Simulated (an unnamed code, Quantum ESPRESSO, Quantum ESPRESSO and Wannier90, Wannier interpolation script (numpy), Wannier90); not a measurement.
# Spin Hall response of In

Wanted: a Wannier model of In with spin–orbit coupling and its spin Hall conductivity.

Calculated with Quantum ESPRESSO and Wannier90; PBE, plane waves, spinors with spin–orbit coupling; Wannier interpolation.

Most raw output is cut from this account.

## 1. Starting point

Symmetry: I4/mmm, No. 139, tetragonal system. The conventional cell has a = 3.251 Å, b = 3.251 Å, c = 4.947 Å, α = 90.00°, β = 90.00°, γ = 90.00°. Nearest to In lie 12 In at 3.25 to 3.38 Å.

Coordinates:

```cif
data_structure
_symmetry_space_group_name_H-M 'P 1'
_symmetry_Int_Tables_number 1
_cell_length_a 3.3769
_cell_length_b 3.3769
_cell_length_c 3.3769
_cell_angle_alpha 122.453
_cell_angle_beta 122.453
_cell_angle_gamma 85.801
_cell_volume 26.14
loop_
_atom_site_label
_atom_site_type_symbol
_atom_site_fract_x
_atom_site_fract_y
_atom_site_fract_z
_atom_site_occupancy
In1 In 0.00000 0.00000 0.00000 1
```

The cell is taken from the Crystallography Open Database. 

## 2. The state with spin–orbit coupling

Without spin–orbit coupling the spin Hall conductivity of a non-magnetic crystal vanishes, so the run uses two-component states. It also sets the energy scale for the windows of the Wannier step.

The input, scf.in:

```
&control
  calculation = 'scf', prefix = 'w', outdir = './tmp', pseudo_dir = './pseudo'
/
&system
  ibrav = 0, nat = 1, ntyp = 1
  ecutwfc = 48
  occupations = 'smearing', smearing = 'fd', degauss = 0.003675
  nbnd = 21
  noncolin = .true., lspinorb = .true.
/
&electrons
  conv_thr = 1e-09, mixing_beta = 0.2, mixing_mode = 'plain', electron_maxstep = 100
/
CELL_PARAMETERS angstrom
 -1.62547000 1.62547000 2.47370000
 1.62547000 -1.62547000 2.47370000
 1.62547000 1.62547000 -2.47370000
ATOMIC_SPECIES
 In 1.0 In.upf
ATOMIC_POSITIONS crystal
 In 0.00000000 0.00000000 0.00000000
K_POINTS automatic
 9 9 9 0 0 0
```

Command:

```bash
> OMP_NUM_THREADS=1 mpirun -n 2 pw.x -nk 2 -in scf.in > scf.out
```

Wall time 25 s (2 MPI ranks of Arm Neoverse V2, shared host).

Numbers from this step:

| Property | Result |
| --- | --- |
| Fermi energy | 10.62 eV |

The run, held to time reversal, converged; its Fermi energy lies at 10.62 eV on this program's zero.

## 3. Reference path

A path that lies mostly off the mesh serves as the test of the interpolation.

The input, bands.in:

```
&control
  calculation = 'bands', prefix = 'w', outdir = './tmp', pseudo_dir = './pseudo', verbosity = 'low'
/
&system
  ibrav = 0, nat = 1, ntyp = 1
  ecutwfc = 48
  occupations = 'smearing', smearing = 'fd', degauss = 0.003675
  nbnd = 21
  noncolin = .true., lspinorb = .true.
/
&electrons
  conv_thr = 1e-09, mixing_beta = 0.2, mixing_mode = 'plain', electron_maxstep = 100, diago_full_acc = .true.
/
CELL_PARAMETERS angstrom
 -1.62547000 1.62547000 2.47370000
 1.62547000 -1.62547000 2.47370000
 1.62547000 1.62547000 -2.47370000
ATOMIC_SPECIES
 In 1.0 In.upf
ATOMIC_POSITIONS crystal
 In 0.00000000 0.00000000 0.00000000
K_POINTS crystal_b
6
 0.00000000 0.00000000 0.00000000 10
 -0.00000000 0.00000000 0.50000000 10
 0.25000000 0.25000000 0.25000000 10
 0.00000000 0.50000000 -0.00000000 10
 0.00000000 0.00000000 0.00000000 10
 0.50000000 0.50000000 -0.50000000 10
```

Command:

```bash
> OMP_NUM_THREADS=1 mpirun -n 2 pw.x -nk 2 -in bands.in > bands.out
```

Wall time 17 s (2 MPI ranks); 33 s of CPU time.

## 4. States on the Wannier mesh

This interface needs every point of a uniform mesh, without symmetry, and many empty states for the outer window.

The input, nscf.in:

```
&control
  calculation = 'nscf', prefix = 'w', outdir = './tmp', pseudo_dir = './pseudo', verbosity = 'low'
/
&system
  ibrav = 0, nat = 1, ntyp = 1
  ecutwfc = 48
  occupations = 'smearing', smearing = 'fd', degauss = 0.003675
  nbnd = 24
  noncolin = .true., lspinorb = .true.
  nosym = .true., noinv = .true.
/
&electrons
  conv_thr = 1e-09, mixing_beta = 0.2, mixing_mode = 'plain', electron_maxstep = 100, diago_full_acc = .true.
/
CELL_PARAMETERS angstrom
 -1.62547000 1.62547000 2.47370000
 1.62547000 -1.62547000 2.47370000
 1.62547000 1.62547000 -2.47370000
ATOMIC_SPECIES
 In 1.0 In.upf
ATOMIC_POSITIONS crystal
 In 0.00000000 0.00000000 0.00000000
K_POINTS crystal
216
 0.0000000000 0.0000000000 0.0000000000 0.00462963
 0.0000000000 0.0000000000 0.1666666667 0.00462963
 0.0000000000 0.0000000000 0.3333333333 0.00462963
 ... (the rest of the uniform mesh)
```

Command:

```bash
> OMP_NUM_THREADS=1 mpirun -n 2 pw.x -nk 2 -in nscf.in > nscf.out
```

The job ended after 93 s (2 MPI ranks; 3.1 min of CPU time).

## 5. The interface to Wannier90

Overlaps between neighbouring points give spreads and the position operator; the spin matrices serve the spin current.

The input, pw2wan.in:

```
&inputpp
  outdir = './tmp', prefix = 'w', seedname = 'w'
  write_mmn = .true., write_amn = .true., write_spn = .true., spn_formatted = .true.
/
```

Command:

```bash
> OMP_NUM_THREADS=1 mpirun -n 2 pw2wannier90.x -in pw2wan.in > pw2wannier90.out
```

Run time: 14 s. Hardware: 2 MPI ranks; 27 s of CPU time.

## 6. Subspace and localisation

Wannier90 first disentangles the subspace, then fixes the gauge.

The input, w.win:

```
num_wann = 8
num_bands = 14
exclude_bands = 1-10
dis_win_max = 23.77
dis_froz_max = 12.02
dis_num_iter = 200
dis_conv_tol = 1e-7
dis_mix_ratio = 0.8
num_iter = 200
conv_tol = 1e-6
conv_window = 4
num_print_cycles = 50
guiding_centres = true
spinors = true
spn_formatted = true
write_u_matrices = true
begin projections
f=0.000000,0.000000,0.000000:s;p
end projections
begin unit_cell_cart
ang
 -1.62547000 1.62547000 2.47370000
 1.62547000 -1.62547000 2.47370000
 1.62547000 1.62547000 -2.47370000
end unit_cell_cart
begin atoms_frac
In 0.00000000 0.00000000 0.00000000
end atoms_frac
mp_grid = 6 6 6
begin kpoints
 0.0000000000 0.0000000000 0.0000000000
 0.0000000000 0.0000000000 0.1666666667
 0.0000000000 0.0000000000 0.3333333333
 ... (the rest of the uniform mesh)
end kpoints
```

Command:

```bash
> OMP_NUM_THREADS=1 mpirun -n 2 wannier90.x w > wannier90.out
```

This step gave:

```
gauge-invariant spread : 13.84 Å²
diagonal spread        : 3.64e-4 Å²
off-diagonal spread    : 7.373 Å²
total spread           : 21.21 Å²
```

## 7. Check of the interpolation

Before any sum the model is held against the path.

The input, w.win:

```
(the same file with)
geninterp = true
```

Command:

```bash
> OMP_NUM_THREADS=1 postw90.x w > geninterp.out
```

Wannier model against the run's bands. The electronic bands at the labelled points (eV, zero at the Fermi level; # counts the bands kept):

| point | #1 | #2 | #3 | #4 | #5 | #6 | #7 | #8 |
| --- | --- | --- | --- | --- | --- | --- | --- | --- |
| Γ | -9.61 | -9.61 | 9.91 | 9.91 | 10.79 | 10.79 | 10.91 | 10.91 |
| halfway | -7.77 | -7.77 | 5.57 | 5.57 | 6.16 | 6.16 | 6.67 | 6.67 |
| X | -2.03 | -2.03 | -1.71 | -1.71 | 3.41 | 3.41 | 3.99 | 3.99 |
| halfway | -1.52 | -1.52 | -1.52 | -1.52 | 1.98 | 1.98 | 3.21 | 3.21 |
| P | -1.29 | -1.29 | -0.33 | -0.33 | -0.04 | -0.04 | 2.40 | 2.40 |
| halfway | -3.54 | -3.54 | -2.40 | -2.40 | 4.14 | 4.14 | 5.66 | 5.66 |
| N | -4.36 | -4.36 | -3.44 | -3.44 | 7.54 | 7.54 | 9.15 | 9.15 |
| halfway | -8.25 | -8.25 | 3.06 | 3.06 | 8.67 | 8.67 | 9.67 | 9.67 |
| Γ | -9.61 | -9.61 | 9.91 | 9.91 | 10.79 | 10.79 | 10.91 | 10.91 |
| halfway | -8.00 | -8.00 | 5.26 | 5.26 | 6.39 | 6.39 | 6.74 | 6.74 |
| M | -2.99 | -2.99 | -2.74 | -2.74 | 4.49 | 4.49 | 4.89 | 4.89 |

The same for DFT:

| point | #1 | #2 | #3 | #4 | #5 | #6 | #7 | #8 |
| --- | --- | --- | --- | --- | --- | --- | --- | --- |
| Γ | -9.61 | -9.61 | 9.91 | 9.91 | 10.79 | 10.79 | 10.91 | 10.91 |
| X | -2.03 | -2.03 | -1.71 | -1.71 | 3.41 | 3.41 | 3.99 | 3.99 |
| P | -1.29 | -1.29 | -0.28 | -0.28 | 0.02 | 0.02 | 1.69 | 1.69 |
| N | -4.36 | -4.36 | -3.44 | -3.44 | 7.45 | 7.45 | 9.15 | 9.15 |
| Γ | -9.61 | -9.61 | 9.91 | 9.91 | 10.79 | 10.79 | 10.91 | 10.91 |
| M | -2.99 | -2.99 | -2.74 | -2.74 | 4.49 | 4.49 | 4.89 | 4.89 |

This step gave:

* miss along the path near the Fermi energy, r.m.s.: 0.0288 eV
* miss along the path near the Fermi energy, largest: 0.0584 eV

## 8. Berry-phase sums

Now the model is summed over the zone. Several meshes show the convergence; the finer ones use the symmetry of the state to skip equivalent points.

A script takes Wannier90's subspace and gauge as they are, with no iterations of its own, and reads the exact spin matrices. Pairs of states closer than 0.02 eV are damped in the spin and orbital sums (the key broadening serves the optics alone). Meshes are rounded to multiples of the Wannier mesh, and the results are averaged over the point group, which imposes its zeros and equalities. 

The input, berry.in:

```
seed = w
model = wannier90
reduce_mesh = true
fermi_energy = 10.62169
temperature = 300
threads = 2
electrons = 3
meshes = 36 36 36  84 84 84  120 120 120
outer_window = 0.81 23.77
frozen_window = 0.81 12.02
broadening = 0.05
```

Command:

```bash
> python berry.py berry.in
```

It took 14 s on 2 threads; peak memory 0.1 GiB; 27 s of CPU time.

The model follows the run's bands within 1.4 eV of the Fermi energy to 29 meV r.m.s. and 58 meV at worst, inside the 50 and 400 meV that were set as limits.

On the meshes from coarse to fine the spin Hall component z:xy at 300 K reads -116, -125 and -124 (hbar/e) S/cm. The last step changes it by about 1 %, so at the Fermi energy the sum has settled for this model.

T = 300 K, mesh [120, 120, 120]; the frozen window ends at +1.4 eV, and values beyond are untested. The spin Hall conductivity by shift of the Fermi energy, zero at the neutral filling; values in (hbar/e) S/cm:

| shift of the Fermi energy (eV) | z:xy | x:yz | y:zx |
| --- | --- | --- | --- |
| -1.50 | 114 | -18.6 | -19.8 |
| -1.40 | 18 | -22 | -23.7 |
| -1.35 | 7.2 | -22.7 | -24.3 |
| -1.25 | -1.8 | -25.6 | -27.1 |
| -1.20 | -3.2 | -28.7 | -30.1 |
| -1.10 | -4.2 | -40.2 | -41.7 |
| -1.00 | -5.4 | -62.8 | -64.5 |
| -0.95 | -6.3 | -81.3 | -83.3 |
| -0.85 | -8.6 | -139 | -142 |
| -0.75 | -11.5 | -210 | -214 |
| -0.70 | -13.5 | -240 | -245 |
| -0.60 | -18.5 | -267 | -273 |
| -0.55 | -21.7 | -267 | -274 |
| -0.45 | -30.2 | -266 | -274 |
| -0.35 | -43.8 | -274 | -282 |
| -0.30 | -54.8 | -280 | -288 |
| -0.20 | -84.4 | -270 | -275 |
| -0.10 | -108 | -243 | -243 |
| -0.05 | -118 | -227 | -224 |
| 0.00 | -124 | -207 | -201 |
| 0.05 | -120 | -183 | -175 |
| 0.10 | -108 | -162 | -152 |
| 0.20 | -78.1 | -127 | -116 |
| 0.30 | -57.3 | -101 | -92 |
| 0.35 | -49.7 | -91.2 | -83 |
| 0.45 | -38.5 | -76.5 | -69.6 |
| 0.55 | -30.4 | -66.3 | -60.4 |
| 0.60 | -27.3 | -62.3 | -56.8 |
| 0.70 | -22.2 | -56.1 | -51.5 |
| 0.75 | -20.2 | -53.8 | -49.5 |
| 0.85 | -17.2 | -50.1 | -46.6 |
| 0.95 | -15 | -47.7 | -44.7 |
| 1.00 | -14.2 | -46.8 | -44.1 |
| 1.10 | -13 | -45.5 | -43.4 |
| 1.20 | -12 | -44.9 | -43.4 |
| 1.25 | -11.6 | -44.9 | -43.6 |
| 1.35 | -10.9 | -45.1 | -44.3 |
| 1.40 | -10.6 | -45.3 | -44.8 |
| 1.50 | -10 | -46 | -46 |

The orbital current is built from atom-centred L of all projected shells; its size, and at times its sign, hang on that choice and on the model.

T = 300 K, mesh [120, 120, 120]; the frozen window ends at +1.4 eV, and values beyond are untested. Table of orbital Hall conductivity by shift of the Fermi energy, zero at the neutral filling; values in (hbar/e) S/cm:

```
shift of the Fermi energy (eV)  z:xy  x:yz  y:zx
                         -1.50  2316  1525  2318
                         -1.40  2099  1434  2100
                         -1.30  1842  1342  1847
                         -1.20  1631  1246  1652
                         -1.10  1450  1159  1498
                         -1.00  1283  1090  1361
                         -0.90  1137  1047  1244
                         -0.80  1030  1054  1160
                         -0.65   923  1176  1079
                         -0.55   875  1299  1042
                         -0.45   837  1435  1010
                         -0.35   806  1592   979
                         -0.25   785  1746   954
                         -0.15   778  1864   936
                         -0.05   778  1963   919
                          0.00   782  2005   914
                          0.05   797  2040   918
                          0.15   882  2086   970
                          0.25   986  2113  1065
                          0.35  1076  2131  1160
                          0.45  1151  2144  1246
                          0.55  1216  2155  1322
                          0.65  1272  2164  1393
                          0.80  1346  2176  1490
                          0.90  1390  2184  1550
                          1.00  1431  2193  1608
                          1.10  1469  2200  1664
                          1.20  1508  2207  1719
                          1.30  1544  2216  1774
                          1.40  1580  2226  1827
                          1.50  1614  2233  1879
```

Lorentzian half width 0.05 eV; sound only where both levels lie in the frozen window. Interband conductivity against photon energy:

```
photon energy (eV)  Re xx = Re yy (S/cm)  Re zz (S/cm)
             0.000                   518           344
             0.200                  1153           523
             0.400                  4638          1990
             0.600                  4831          5194
             0.800                  4031          4922
             1.000                  3913          4056
             1.200                  4454          4201
             1.400                  5757          4991
             1.600                  6643          5632
             1.800                  5542          5007
             2.000                  3912          3926
             2.200                  3157          3436
             2.400                  2650          2787
             2.600                  2373          2404
             2.800                  2404          2165
             3.000                  2286          1942
             3.200                  2028          1718
             3.400                  1804          1527
             3.600                  1629          1380
             3.800                  1484          1292
             4.000                  1347          1217
             4.200                  1205          1144
             4.400                  1090          1058
             4.600                   983           965
             4.800                   886           870
             5.000                   798           784
             5.200                   723           712
             5.400                   659           644
             5.600                   591           572
             5.800                   535           513
             6.000                   485           473
```

## 9. Spin Hall conductivity by postw90

postw90 gives one component by its own formula, as a check of size and sign.

The input, w.win:

```
(the same file with)
berry = true
berry_task = shc
shc_method = qiao
berry_kmesh = 48 48 48
shc_alpha = 1
shc_beta = 2
shc_gamma = 3
kubo_adpt_smr = false
kubo_smr_fixed_en_width = 0.02
fermi_energy_min = 9.6217
fermi_energy_max = 11.6217
fermi_energy_step = 0.1
```

Command:

```bash
> OMP_NUM_THREADS=1 mpirun -n 2 postw90.x w > shc.out
```

T = 0 K, mesh [48, 48, 48]; the frozen window ends at +1.4 eV, and values beyond are untested. Table of spin Hall conductivity, z:xy by shift of the Fermi energy, zero at the Fermi energy typed for the model:

| shift of the Fermi energy (eV) | spin Hall conductivity, z:xy ((hbar/e) S/cm) |
| --- | --- |
| -1.000 | -9.6 |
| -0.900 | -12.4 |
| -0.800 | -14.3 |
| -0.700 | -14.6 |
| -0.600 | -21.1 |
| -0.500 | -27.2 |
| -0.400 | -34.2 |
| -0.300 | -54.4 |
| -0.200 | -65.7 |
| -0.100 | -89.9 |
| 0.000 | -117 |
| 0.100 | -105 |
| 0.200 | -89.5 |
| 0.300 | -66.4 |
| 0.400 | -42.5 |
| 0.500 | -35.7 |
| 0.600 | -60.4 |
| 0.700 | -25.1 |
| 0.800 | -31.1 |
| 0.900 | -30.6 |
| 1.000 | -37.7 |

The scan is centred on the Fermi energy typed for the model. At zero temperature and on this coarse mesh it is a rough check: at zero shift it gives -117, and the dense sum at 300 K gave -124 for this component.

## 10. Size in conductance quanta

The volume an atom is 26.14 Å³, and its cube root, d = 2.97 Å, serves as a length scale. One conductance quantum over that length gives (e²/h)/d = 3.874×10⁻⁵ S / 2.97×10⁻⁸ cm = 1304 S/cm. The computed -124 (ħ/e) × S/cm is -0.10 of that. For a sample with a resistivity of 50 μΩ cm (σ = 2×10⁴ S/cm, a value assumed for the example) the spin Hall angle, θ = (2e/ħ) σ_s/σ, would be 2 × -124/20000 = -1.2 %; authors who leave out the factor 2 quote half of that.

## 11. What came out

| Item | Value |
| --- | --- |
| spin Hall conductivity z:xy (spin:current,field) at 300 K | -124 (hbar/e) S/cm |
| orbital Hall conductivity z:xy at 300 K, atom-centred L of all projected shells | 782 (hbar/e) S/cm |
| Wannier functions | 8, miss along the path 29 meV r.m.s. near the Fermi energy |

What this shows: The spin Hall conductivity z:xy is -124 (hbar/e) S/cm. Within ±1.0 eV this spin Hall component is largest in size, about -124, with the Fermi energy shifted by 0.00 eV; away from zero shift the mesh wasn't checked. Only the intrinsic part is computed; wherever there are carriers, scattering adds side-jump and skew parts of either sign.

[Logs and program files are shortened in this print: banners, set-up blocks, solver, clock and traceback lines can be left out without a mark of their own.]

[Logs are printed without paths, hosts, clocks, repeated set-up lines and the standing remarks that a program may print on its own settings, such as how far it seeks lower states.]

[Hosts, paths, dates, database ids (printed as entryN), source tags and the programs' standing remarks are cut or masked in the printed files.]

[Where a cell is said to come from a database of computed structures, the database is the Materials Project.]

[Lattice constants of own cells that a recipe calls measured were typed without a cited source.]

[This study's Quantum ESPRESSO runs used version 7.5.]
